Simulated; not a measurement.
# The vacancy V_O in SrO (Fm-3m) at charge +1

One charge state (+1) of a vacancy in SrO (Fm-3m), run in a cell of 54 host atoms with 1 O taken out.

Main program and level: unnamed code; plane-wave PAW DFT, r2SCAN; relaxation and single points of a defect supercell at fixed charge in a uniform background.

## (1) The structure

The cell holds 53 atoms: 27 Sr and 26 O. Its edges and angles: a = 10.782 Å, b = 10.782 Å, c = 10.782 Å, α = 60.0°, β = 60.0°, γ = 60.0°. It derives from SrO (space group Fm-3m). Nearest the centre at fractional (0.667, 0.667, 0.333): Sr27 at 2.54 Å, Sr31 at 2.54 Å, Sr43 at 2.54 Å, Sr33 at 2.54 Å, Sr49 at 2.54 Å, Sr45 at 2.54 Å, O14 at 3.59 Å, O10 at 3.59 Å. The cell carries charge +1.

Known beforehand: the electronic dielectric constant, 3.86, and the static one, 21.43, computed on the host (DFPT, PBEsol, on the r2SCAN cell), and a cell off the functional's own equilibrium shifts the ionic part.

The relaxed host is scaled by −1.5 % along all axes; the dielectric constants are those of the unstrained host.

The cell's shortest repeat is 10.8 Å.

The run is spin-polarised, with the moment locked to 1 μB.

## (2) Relaxing the atoms, r2SCAN

Each atom starts 0.05 Å or so off its site in a random direction: a symmetric start keeps its symmetry, and would miss off-centre moves and Jahn–Teller distortions. Forces are taken at one point at (¼, ¼, ¼). The cell holds 1 electron fewer than the neutral one, with a uniform background that keeps it neutral on the whole. The electron count is odd, so at least one spin is unpaired; this run locks the moment at 1 μB.

The input, qp1_M1.relax/input.yaml:

```yaml
crystal:
  lattice:
    - [0.0, 7.6243018, 7.6243018]
    - [7.6243018, 0.0, 7.6243018]
    - [7.6243018, 7.6243018, 0.0]
  atoms:
    - { symbol: Sr, position: [0.16666667, 0.16666667, 0.16666667] }
    - { symbol: O, position: [0.0, 0.0, 0.0] }
    - { symbol: Sr, position: [0.16666667, 0.16666667, 0.5] }
    - { symbol: O, position: [0.0, 0.0, 0.33333333] }
    - { symbol: Sr, position: [0.16666667, 0.16666667, 0.83333333] }
    - { symbol: O, position: [0.0, 0.0, 0.66666667] }
    - { symbol: Sr, position: [0.16666667, 0.5, 0.16666667] }
    - { symbol: O, position: [0.0, 0.33333333, 0.0] }
    - { symbol: Sr, position: [0.16666667, 0.5, 0.5] }
    - { symbol: O, position: [0.0, 0.33333333, 0.33333333] }
    - { symbol: Sr, position: [0.16666667, 0.5, 0.83333333] }
    - { symbol: O, position: [0.0, 0.33333333, 0.66666667] }
    - { symbol: Sr, position: [0.16666667, 0.83333333, 0.16666667] }
    - { symbol: O, position: [0.0, 0.66666667, 0.0] }
    - { symbol: Sr, position: [0.16666667, 0.83333333, 0.5] }
    - { symbol: O, position: [0.0, 0.66666667, 0.33333333] }
    - { symbol: Sr, position: [0.16666667, 0.83333333, 0.83333333] }
    - { symbol: O, position: [0.0, 0.66666667, 0.66666667] }
    - { symbol: Sr, position: [0.5, 0.16666667, 0.16666667] }
    - { symbol: O, position: [0.33333333, 0.0, 0.0] }
    - { symbol: Sr, position: [0.5, 0.16666667, 0.5] }
    - { symbol: O, position: [0.33333333, 0.0, 0.33333333] }
    - { symbol: Sr, position: [0.5, 0.16666667, 0.83333333] }
    - { symbol: O, position: [0.33333333, 0.0, 0.66666667] }
    - { symbol: Sr, position: [0.5, 0.5, 0.16666667] }
    - { symbol: O, position: [0.33333333, 0.33333333, 0.0] }
    - { symbol: Sr, position: [0.5, 0.5, 0.5] }
    - { symbol: O, position: [0.33333333, 0.33333333, 0.33333333] }
    - { symbol: Sr, position: [0.5, 0.5, 0.83333333] }
    - { symbol: O, position: [0.33333333, 0.33333333, 0.66666667] }
    - { symbol: Sr, position: [0.5, 0.83333333, 0.16666667] }
    - { symbol: O, position: [0.33333333, 0.66666667, 0.0] }
    - { symbol: Sr, position: [0.5, 0.83333333, 0.5] }
    - { symbol: O, position: [0.33333333, 0.66666667, 0.33333333] }
    - { symbol: Sr, position: [0.5, 0.83333333, 0.83333333] }
    - { symbol: O, position: [0.33333333, 0.66666667, 0.66666667] }
    - { symbol: Sr, position: [0.83333333, 0.16666667, 0.16666667] }
    - { symbol: O, position: [0.66666667, 0.0, 0.0] }
    - { symbol: Sr, position: [0.83333333, 0.16666667, 0.5] }
    - { symbol: O, position: [0.66666667, 0.0, 0.33333333] }
    - { symbol: Sr, position: [0.83333333, 0.16666667, 0.83333333] }
    - { symbol: O, position: [0.66666667, 0.0, 0.66666667] }
    - { symbol: Sr, position: [0.83333333, 0.5, 0.16666667] }
    - { symbol: O, position: [0.66666667, 0.33333333, 0.0] }
    - { symbol: Sr, position: [0.83333333, 0.5, 0.5] }
    - { symbol: O, position: [0.66666667, 0.33333333, 0.33333333] }
    - { symbol: Sr, position: [0.83333333, 0.5, 0.83333333] }
    - { symbol: O, position: [0.66666667, 0.33333333, 0.66666667] }
    - { symbol: Sr, position: [0.83333333, 0.83333333, 0.16666667] }
    - { symbol: O, position: [0.66666667, 0.66666667, 0.0] }
    - { symbol: Sr, position: [0.83333333, 0.83333333, 0.5] }
    - { symbol: Sr, position: [0.83333333, 0.83333333, 0.83333333] }
    - { symbol: O, position: [0.66666667, 0.66666667, 0.66666667] }
  host:
    repeats: [3, 3, 3]
    atoms:
      - { symbol: Sr, position: [0.5, 0.5, 0.5] }
      - { symbol: O, position: [0.0, 0.0, 0.0] }
total_charge: 1
basis:
  ecutwfc: 500
  xc_grid: 2
hamiltonian:
  xc: r2scan
  pseudopotentials: { kind: paw, paw: { folder: soft_1 } }
kpoints:
  mp_grid: { grid: [1, 1, 1], shift: [0.25, 0.25, 0.25] }
magnetization:
  spin_polarized: true
  initial_magnetization: 1
  spin_locking: { lock_magnetization: hard }
scf:
  occupations: { method: fixed }
  max_iter: 60
output:
  forces: true
  charged_corrections:
    epsilon: 3.86
    static_epsilon: 21.43
    defect_position: [0.666667, 0.666667, 0.333333]
relax:
  f_tol: 0.02
  max_steps: 80
  random_displacement: { amplitude: 0.05, seed: 9102 }
checkpoint:
  write: "../qp1_M1.relax.run"
  compress: false
  write_wavefunctions: true
  write_every: 100000
```

Command:

```console
dft run input.yaml --threads 4 --pin off --max-ram 15073MiB --backend cpu --events-out ev --progress --plain --runs-dir out
```

Numbers of over 12 decimals in the logs are rounded to 6 here.

The log of the run:

```text
[... repeated set-up lines and file paths are left out, and long positions are rounded to six places ...]
Warning: This run holds its total moment fixed (magnetization.spin_locking.lock_magnetization: hard) and mixes its density by anderson or broyden (scf.mixing.algorithm, typed or taken by auto). [...]
Engine: dft, aarch64-unknown-linux-gnu
Pseudopotentials: kind: paw
Pseudopotential: Sr, paw, valence charge 10, recommended cutoff 500 eV (meta_gga), soft_1/Sr.paw
Pseudopotential: O, paw, valence charge 6, recommended cutoff 500 eV (meta_gga), soft_1/O.paw
Functional definition: r2SCAN
  parameter k0 = 0.174
  parameter k1 = 0.065
  parameter a1 = 4.9479
  exchange = r2scan_x(k0 = k0, k1 = k1, a1 = a1)
  correlation = r2scan_c
Crystal: 53 atoms, lattice volume = 886.401 Å³
Basis set: ecut = 500 eV, 22419 PW (Γ), exchange–correlation on 160×160×160 points (8 copies of the dense FFT grid, shifted against one another)
Bands: 266, of which v1, the nominal top of the filled ones, is band 213 counted from 1 (212 counted from 0)
Symmetry: 1 space group operations
k-points: 1
Non-local potential: Sr, projectors of the file, l = 0: 3, l = 1: 2, l = 2: 2
Non-local potential: O, projectors of the file, l = 0: 2, l = 1: 2, l = 2: 1
PAW form: soft (Blöchl's): semilocal exchange-correlation on the pseudo side does not see the compensation charge
PAW frozen core: Sr, regenerated for the run's functional (the file was generated under x = pbe(κ = 0.804, μ = 0.219515), c = pbe(β = 0.066725))
PAW frozen core: O, regenerated for the run's functional (the file was generated under x = pbe(κ = 0.804, μ = 0.219515), c = pbe(β = 0.066725))
PAW one-centre angular grid: Sr, 302 points (default); XC on 160 Gauss nodes
PAW one-centre angular grid: O, 302 points (default); XC on 160 Gauss nodes
Initial density: superposition of atomic densities (chi_scale 0.1, normalization cell, long waves kept (reshape's long-wave potential 0.30 eV rms))
Starting moments: Σ|m| = 1 μB on 53 of 53 sites
Initial wavefunctions: pseudopotential atomic-orbital guess
Functional: x = r2scan, c = r2scan; τ floored in thin density (d = 2e-4 eV/Å³)
SCF iter   1: F=—  HF=-110866.825336 eV  |F-HF|=—  |Δ(HF+E_count)|=         —  Δρ=3.57e-2 (↑3.57e-2 ↓3.56e-2)  dr2=3.72e1  dr2_τ=4.78e-1  dr2_m=4.87e-2  M=1.000 μB ∫|m|=1.079 μB  β_m=1.20  ethr=3.10e-3  ⟨swp⟩=7.0  Hψ=1900  notcnv=0  defer=106
preconditioner: auto → Resta (q_TF=auto, 2.414 Å⁻¹)  ε∞=3.2  [insulator: Δε(μ)=0.892 eV  Ē_g=16.186 eV  n_scr=180 (ndim 8)  ℏωp=24.0 eV  f_vac=0.000  ε∞_Penn≈3.2]
spin=Collinear: Resta preconditioning applied to the charge; magnetization (m = ρ↑ − ρ↓) channel mixes plain (no charge-response kernel on spin).
SCF iter   2: F=—  HF=-110865.918613 eV  |F-HF|=—  |Δ(HF+E_count)|=   9.07e-1  Δρ=1.65e-2 (↑1.65e-2 ↓1.62e-2)  dr2=9.75e0  dr2_τ=1.52e-1  dr2_m=4.99e-3  M=1.000 μB ∫|m|=1.073 μB  β_m=1.20  ethr=3.10e-3  ⟨swp⟩=5.5  Hψ=1083  notcnv=0  defer=104  κ⁻¹=1.0e0(r=1)
SCF iter   3: F=—  HF=-110866.366053 eV  |F-HF|=—  |Δ(HF+E_count)|=   4.47e-1  Δρ=1.04e-2 (↑1.04e-2 ↓1.04e-2)  dr2=4.51e0  dr2_τ=4.19e-2  dr2_m=6.91e-4  M=1.000 μB ∫|m|=1.053 μB  β_m=1.20  ethr=2.29e-3  ⟨swp⟩=4.0  Hψ=1187  notcnv=0  defer=98  κ⁻¹=4.2e-2(r=2)
SCF iter   4: F=—  HF=-110867.635110 eV  |F-HF|=—  |Δ(HF+E_count)|=    1.27e0  Δρ=3.53e-3 (↑3.53e-3 ↓3.48e-3)  dr2=4.40e-1  dr2_τ=4.21e-3  dr2_m=1.74e-3  M=1.000 μB ∫|m|=1.083 μB  β_m=1.20  ethr=1.06e-3  ⟨swp⟩=5.0  Hψ=1088  notcnv=0  defer=100  κ⁻¹=9.1e-3(r=3)
SCF iter   5: F=—  HF=-110867.711807 eV  |F-HF|=—  |Δ(HF+E_count)|=   7.67e-2  Δρ=2.04e-3 (↑2.04e-3 ↓2.04e-3)  dr2=9.44e-2  dr2_τ=1.66e-3  dr2_m=7.25e-5  M=1.000 μB ∫|m|=1.050 μB  β_m=1.20  ethr=1.04e-4  ⟨swp⟩=3.0  Hψ=885  notcnv=0  defer=102  κ⁻¹=1.1e-3(r=4)
SCF iter   6: F=—  HF=-110867.743183 eV  |F-HF|=—  |Δ(HF+E_count)|=   3.14e-2  Δρ=6.84e-4 (↑6.79e-4 ↓6.84e-4)  dr2=1.03e-2  dr2_τ=2.46e-4  dr2_m=1.65e-4  M=1.000 μB ∫|m|=1.045 μB  β_m=1.20  ethr=2.22e-5  ⟨swp⟩=5.0  Hψ=816  notcnv=0  defer=103  κ⁻¹=3.5e-4(r=5)
SCF iter   7: F=—  HF=-110867.747766 eV  |F-HF|=—  |Δ(HF+E_count)|=   4.58e-3  Δρ=2.17e-4 (↑2.15e-4 ↓2.17e-4)  dr2=9.49e-4  dr2_τ=2.59e-5  dr2_m=1.20e-5  M=1.000 μB ∫|m|=1.041 μB  β_m=1.20  ethr=2.42e-6  ⟨swp⟩=3.5  Hψ=795  notcnv=0  defer=103  κ⁻¹=4.3e-5(r=6)
SCF iter   8: F=—  HF=-110867.749624 eV  |F-HF|=—  |Δ(HF+E_count)|=   1.86e-3  Δρ=1.42e-4 (↑1.42e-4 ↓1.39e-4)  dr2=3.50e-4  dr2_τ=1.02e-5  dr2_m=2.05e-6  M=1.000 μB ∫|m|=1.041 μB  β_m=1.20  ethr=2.23e-7  ⟨swp⟩=2.5  Hψ=695  notcnv=0  defer=103  κ⁻¹=7.5e-6(r=7)
SCF iter   9: F=—  HF=-110867.749849 eV  |F-HF|=—  |Δ(HF+E_count)|=   2.25e-4  Δρ=4.35e-5 (↑4.09e-5 ↓4.35e-5)  dr2=2.84e-5  dr2_τ=1.03e-6  dr2_m=5.39e-7  M=1.000 μB ∫|m|=1.041 μB  β_m=1.20  ethr=8.24e-8  ⟨swp⟩=3.0  Hψ=764  notcnv=0  defer=103  κ⁻¹=6.3e-7(r=8)
SCF iter  10: F=—  HF=-110867.749858 eV  |F-HF|=—  |Δ(HF+E_count)|=   9.05e-6  Δρ=2.27e-5 (↑2.27e-5 ↓2.27e-5)  dr2=1.10e-5  dr2_τ=2.61e-7  dr2_m=2.53e-8  M=1.000 μB ∫|m|=1.041 μB  β_m=1.20  ethr=2.35e-9  ⟨swp⟩=4.5  Hψ=1549  notcnv=0  κ⁻¹=9.5e-7(r=8)
SCF iter  11: F=-110867.749862 eV  HF=-110867.749862 eV  |F-HF|=2.12e-8  |Δ(HF+E_count)|=   3.96e-6  Δρ=5.89e-6 (↑5.37e-6 ↓5.89e-6)  dr2=6.58e-7  dr2_τ=2.63e-8  dr2_m=2.61e-8  M=1.000 μB ∫|m|=1.041 μB  ethr=2.35e-9  ⟨swp⟩=4.0  Hψ=1562  notcnv=0
SCF 1 converged in 11 iterations: F = -110867.749862 eV  dr2 = 6.58e-7
  greatest PAW one-centre occupation: 0.989 electrons in one spin orbital (limit 2), on the Sr atom at site 48 (counted from 0), in its partial waves of l = 0
relax step   1: F+E_penalty+E_count = -110867.74986177 eV  Δ(F+E_penalty+E_count) = +0.000e0 eV  max|allowed force component| = 1.482e0 eV/Å  Δτ_max = 0.0000 Å  (11 SCF iters, dr2 threshold 1.00e-5 eV, accepted)
[... the SCF cycles and remarks between the steps are left out from here to the last step ...]
relax step   2: F+E_penalty+E_count = -110868.26482767 eV  Δ(F+E_penalty+E_count) = -5.150e-1 eV  max|allowed force component| = 9.713e-1 eV/Å  Δτ_max = 0.1949 Å  (7 SCF iters, dr2 threshold 1.00e-4 eV, accepted)
relax step   3: F+E_penalty+E_count = -110868.57068626 eV  Δ(F+E_penalty+E_count) = -3.059e-1 eV  max|allowed force component| = 3.138e-2 eV/Å  Δτ_max = 0.0740 Å  (7 SCF iters, dr2 threshold 5.90e-5 eV, accepted)
relax step   4: F+E_penalty+E_count = -110868.57068873 eV  Δ(F+E_penalty+E_count) = -2.473e-6 eV  max|allowed force component| = 3.227e-2 eV/Å  Δτ_max = 0.0000 Å  (5 SCF iters, accepted)
SCF iter   1: F=—  HF=-110868.568684 eV  |F-HF|=—  |Δ(HF+E_count)|=         —  Δρ=1.30e-4 (↑1.30e-4 ↓1.30e-4)  dr2=5.51e-4  dr2_τ=1.48e-3  dr2_m=1.09e-6  M=1.000 μB ∫|m|=1.036 μB  β_m=1.20  ethr=1.82e-6  ⟨swp⟩=6.0  Hψ=1278  notcnv=0  defer=101
SCF iter   2: F=—  HF=-110868.569738 eV  |F-HF|=—  |Δ(HF+E_count)|=   1.05e-3  Δρ=8.11e-5 (↑7.92e-5 ↓8.11e-5)  dr2=2.29e-4  dr2_τ=2.93e-6  dr2_m=8.75e-8  M=1.000 μB ∫|m|=1.036 μB  β_m=1.20  ethr=1.30e-7  ⟨swp⟩=2.5  Hψ=997  notcnv=0  defer=101  κ⁻¹=1.0e0(r=1)
SCF iter   3: F=—  HF=-110868.569681 eV  |F-HF|=—  |Δ(HF+E_count)|=   5.72e-5  Δρ=4.54e-5 (↑4.54e-5 ↓4.45e-5)  dr2=6.55e-5  dr2_τ=8.88e-7  dr2_m=2.93e-8  M=1.000 μB ∫|m|=1.036 μB  β_m=1.20  ethr=5.39e-8  ⟨swp⟩=2.0  Hψ=755  notcnv=0  defer=100  κ⁻¹=3.4e-2(r=2)
SCF iter   4: F=—  HF=-110868.571322 eV  |F-HF|=—  |Δ(HF+E_count)|=   1.64e-3  Δρ=1.54e-5 (↑1.54e-5 ↓1.53e-5)  dr2=6.28e-6  dr2_τ=1.16e-7  dr2_m=7.70e-9  M=1.000 μB ∫|m|=1.036 μB  β_m=1.20  ethr=1.54e-8  ⟨swp⟩=3.0  Hψ=744  notcnv=0  defer=97  κ⁻¹=1.8e-3(r=3)
SCF iter   5: F=—  HF=-110868.571323 eV  |F-HF|=—  |Δ(HF+E_count)|=   4.77e-7  Δρ=8.09e-6 (↑7.91e-6 ↓8.09e-6)  dr2=1.83e-6  dr2_τ=2.51e-8  dr2_m=3.31e-9  M=1.000 μB ∫|m|=1.036 μB  β_m=1.20  ethr=1.48e-9  ⟨swp⟩=2.0  Hψ=674  notcnv=0  defer=97  κ⁻¹=3.1e-4(r=4)
SCF iter   6: F=—  HF=-110868.571323 eV  |F-HF|=—  |Δ(HF+E_count)|=   2.90e-7  Δρ=2.56e-6 (↑2.46e-6 ↓2.56e-6)  dr2=1.64e-7  dr2_τ=3.43e-9  dr2_m=5.69e-9  M=1.000 μB ∫|m|=1.036 μB  β_m=1.20  ethr=4.31e-10  ⟨swp⟩=2.0  Hψ=755  notcnv=0  defer=97  κ⁻¹=7.3e-5(r=5)
SCF iter   7: F=-110868.571323 eV  HF=-110868.571323 eV  |F-HF|=1.15e-8  |Δ(HF+E_count)|=   6.65e-8  Δρ=1.48e-6 (↑1.46e-6 ↓1.48e-6)  dr2=3.39e-8  dr2_τ=1.12e-9  dr2_m=1.52e-10  M=1.000 μB ∫|m|=1.036 μB  ethr=2.35e-11  ⟨swp⟩=4.5  Hψ=1701  notcnv=0
SCF 5 converged in 7 iterations: F = -110868.571323 eV  dr2 = 3.39e-8
relax step   5: F+E_penalty+E_count = -110868.57132294 eV  Δ(F+E_penalty+E_count) = -6.342e-4 eV  max|allowed force component| = 2.324e-3 eV/Å  Δτ_max = 0.0043 Å  (7 SCF iters, accepted)
NSCF: frozen V_eff on 1 k-points
the band table was solved once a step of the walk had ended and its energy, with any forces and stress, was formed, with the checks that follow a solve (2775 applications of the Hamiltonian). They found nothing against the state; [...]
iter 1 solved again at ethr=8.02e-12 eV; its pass at ethr=3.10e-3 eV (dr2=3.41e-8 eV) is discarded
SCF iter   1: F=—  HF=-110868.571323 eV  |F-HF|=—  |Δ(HF+E_count)|=         —  Δρ=1.48e-6 (↑1.46e-6 ↓1.48e-6)  dr2=3.39e-8  dr2_τ=1.11e-9  dr2_m=1.52e-10  M=1.000 μB ∫|m|=1.036 μB  β_m=1.20  ethr=8.02e-12  ⟨swp⟩=1.0  Hψ=1476  notcnv=0
SCF iter   2: F=-110868.571323 eV  HF=-110868.571323 eV  |F-HF|=9.39e-9  |Δ(HF+E_count)|=   4.80e-9  Δρ=1.07e-6 (↑1.07e-6 ↓1.07e-6)  dr2=1.95e-8  dr2_τ=5.50e-10  dr2_m=5.76e-12  M=1.000 μB ∫|m|=1.036 μB  ethr=7.97e-12  ⟨swp⟩=3.0  Hψ=1110  notcnv=0
SCF 6 converged in 2 iterations: F = -110868.571323 eV  dr2 = 1.95e-8
NSCF: frozen V_eff on 1 k-points
the band table was solved once a step of the walk had ended and its energy, with any forces and stress, was formed, with the checks that follow a solve (1888 applications of the Hamiltonian). They found nothing against the state; [...]
SCF converged after 2 iterations
Stability not checked: this state was not tested for a lower state beside it, because the mixer in use, unlike msr1, does not test its closes by its own steps (another_mixer; see scf.mixing.algorithm and scf.lower_state_search)
Magnetization: 1.0000 μB (213.0000 up, 212.0000 down)
Absolute magnetization: 1.0349 μB (∫|ρ↑−ρ↓|, with the PAW one-centre terms)
Spin contamination: 0.0010 ħ² per cell (⟨S²⟩ above its minimum at these occupations)
Per-site moments (μB) at R_I (Å): [(0.000252096, 1.046245), (0.00555463, 1.005684), (0.000252201, 1.046223), [... 50 left out ...]
Free energy (F): -110868.571323 eV
Harris-Foulkes:  -110868.571323 eV  (|F-HF|=9.39e-9)
Internal energy: -110868.571323 eV  (E = F + TS)
E sigma→0 (E₀):  -110868.571323 eV
Fermi energy:    9.820786 (↑ 9.820786, ↓ 7.909702) eV
--- Per-component energies (eV) ---
  E_band       = -1712.986323
  E_kinetic    = 10815.321304
  E_local      = -23602.048781  (includes V_loc(G=0)·N_el)
  E_nonlocal   = 7627.207236
  E_hartree    = 6357.355204
  E_xc         = -6361.584467
  E_vxc        = -7349.150346  (∫ρ·V_xc dr)
  E_paw        = -77499.358011  (= ΣΔE_a)
  E_vpaw       = -2337.727083  (= ΣTr[D̂ρ^β])
  E_aug_tail   = 0.007037  (compensation charges beyond the density's cutoff)
  E_vtau       = 418.694747  (kinetic-family band-sum trace: ∫τ·v_τ [+ j·A + Jᵃ·Aᵃ] dr)
  E_ewald      = -28200.697397
  E_core_change = -4.773447  (= ΣΔE_core)
  E_smearing   = -0.000000  (= −TS)
  E_closure    = 0.000000  (closes the sum)
  E_deformation_potential = 19.332119  (in the stress; not in F)
  Σ components = -110868.571323   (vs F -110868.571323, Δ=0.00e0)
--- Forces (eV/Å), atoms counted from 1 ---
  atom   1  Sr    -0.00007287    -0.00037104    -0.00010781
  atom   2  O      0.00038509    -0.00051008    -0.00123973
  [... 7 atoms left out ...]
  atom  10  O      0.00080758    -0.00066479    -0.00004966
  [... 3 atoms left out ...]
  atom  14  O      0.00092109    -0.00003842    -0.00054489
  [... 1 atom left out ...]
  atom  16  O      0.00053947    -0.00055582    -0.00067799
  [... 10 atoms left out ...]
  atom  27  Sr    -0.00116638    -0.00184885    -0.00099639
  [... 3 atoms left out ...]
  atom  31  Sr    -0.00075505    -0.00135930    -0.00254922
  [... 1 atom left out ...]
  atom  33  Sr     0.00111188     0.00083983     0.00072504
  [... 9 atoms left out ...]
  atom  43  Sr    -0.00140073    -0.00171377    -0.00137998
  [... 1 atom left out ...]
  atom  45  Sr     0.00113830     0.00101569     0.00150572
  [... 3 atoms left out ...]
  atom  49  Sr     0.00095471     0.00106103     0.00106839
  [... 3 atoms left out ...]
  atom  53  O      0.00006574    -0.00051876     0.00027608
  max |Σ_I F_I| component: 1.19e-2 eV/Å
--- Charged-cell corrections in eV (Makov–Payne, q = +1.000 e, ε = 21.430) ---
  F (periodic)     = -110868.571323  (uncorrected; the corrections below are reported, never added to it)
  E_corr1          = +0.101017  (monopole, q²α_M/2εL)
  F Makov-Payne    = -110868.470306  (F + E_corr1; no measured alignment; for a localised charge, not one spread in a band: unchecked)
  no potential alignment in this run, which stands beside a crystal: run the host's input off dft write-host-input, and read the two finished runs by dft place-levels (neither reads a slab, a wire or a sheet, whose cell leaves a vacuum)
--- Band table (eV) ---
  k-point 0 ↑: bands = ["-25.3538", "-25.3120", "-25.3067", "-25.3065", [... 258 left out ...] "16.2363", "16.3311", "16.3502", "16.3502"]
  k-point 0 ↓: bands = ["-25.3280", "-25.2863", "-25.2800", "-25.2798", [... 258 left out ...] "16.2459", "16.3355", "16.3546", "16.3547"]
--- Relaxed structure (5 steps of the walk, 5 accepted, 0 SCFs on fresh bases) ---
  F+E_penalty+E_count = -110868.57132294 eV   max|allowed force component| = 2.324e-3 eV/Å
  atoms:
    - { symbol: Sr, position: [0.167846, 0.165290, 0.167742] }
    - { symbol: O, position: [0.000930, -0.001625, 0.000542] }
    [... 7 atoms left out ...]
    - { symbol: O, position: [-0.001307, 0.334395, 0.333753] }
    [... 3 atoms left out ...]
    - { symbol: O, position: [-0.001311, 0.665285, 0.002866] }
    [... 1 atom left out ...]
    - { symbol: O, position: [-0.001290, 0.665322, 0.333778] }
    [... 10 atoms left out ...]
    - { symbol: Sr, position: [0.494618, 0.492089, 0.506834] }
    [... 3 atoms left out ...]
    - { symbol: Sr, position: [0.494643, 0.838371, 0.160533] }
    [... 1 atom left out ...]
    - { symbol: Sr, position: [0.494735, 0.838481, 0.506944] }
    [... 9 atoms left out ...]
    - { symbol: Sr, position: [0.840914, 0.492066, 0.160539] }
    [... 1 atom left out ...]
    - { symbol: Sr, position: [0.841029, 0.492178, 0.506972] }
    [... 3 atoms left out ...]
    - { symbol: Sr, position: [0.841028, 0.838508, 0.160646] }
    [... 3 atoms left out ...]
    - { symbol: O, position: [0.667858, 0.665304, 0.664640] }
```

Elapsed: 3.1 min, on 4 threads of Arm Neoverse V2, shared host; peak memory 3.6 GiB; 12 min of CPU time.

Relaxation path:

| step | energy less that of the first step (eV) | largest force component (eV/Å) |
| --- | --- | --- |
| 1 | 0.0000 | 1.4820 |
| 2 | -0.5150 | 0.9713 |
| 3 | -0.8208 | 0.0314 |
| 4 | -0.8208 | 0.0323 |
| 5 | -0.8215 | 0.0023 |

The atoms that moved most (Å, from the sites as typed, ahead of the random displacement, the mean shift of all atoms taken out):

| atom | dx | dy | dz | length |
| --- | --- | --- | --- | --- |
| Sr45 | 0.001 | 0.100 | 0.001 | 0.100 |
| Sr49 | 0.001 | 0.001 | 0.100 | 0.100 |
| Sr43 | -0.100 | -0.001 | -0.001 | 0.100 |
| Sr33 | 0.100 | 0.001 | 0.001 | 0.100 |
| Sr27 | -0.001 | -0.001 | -0.100 | 0.100 |
| Sr31 | -0.001 | -0.100 | -0.001 | 0.100 |
| O14 | 0.019 | 0.000 | -0.019 | 0.027 |
| O10 | 0.019 | -0.019 | 0.000 | 0.027 |

The largest force component ends at 0.0023 eV/Å, within the tolerance of 0.02 eV/Å. The energy fell by 0.82 eV, counted from the randomly displaced start.

The atoms nearest to the centre after the run:

| atom | distance (Å) |
| --- | --- |
| Sr31 | 2.629 |
| Sr33 | 2.634 |
| Sr49 | 2.640 |
| Sr27 | 2.643 |
| Sr43 | 2.649 |
| Sr45 | 2.653 |
| O22 | 3.554 |
| O38 | 3.558 |
| O34 | 3.561 |
| O40 | 3.562 |
| O36 | 3.564 |
| O50 | 3.565 |
| O53 | 3.571 |
| O14 | 3.572 |
| O46 | 3.575 |
| O16 | 3.575 |

(Part 1 of 2 ends here.)

[Logs are printed without paths, hosts, clocks, repeated set-up lines and the standing remarks that a program may print on its own settings, such as how far it seeks lower states.]

[Hosts, paths, dates, database ids (printed as entryN), source tags and the programs' standing remarks are cut or masked in the printed files.]

[A defect's name tells the site on which it was built; relaxed atoms can leave that site.]

[For some hosts the program warned that the k-mesh of the response run may be too coarse for force constants and the static dielectric constant; such warnings are not shown here.]
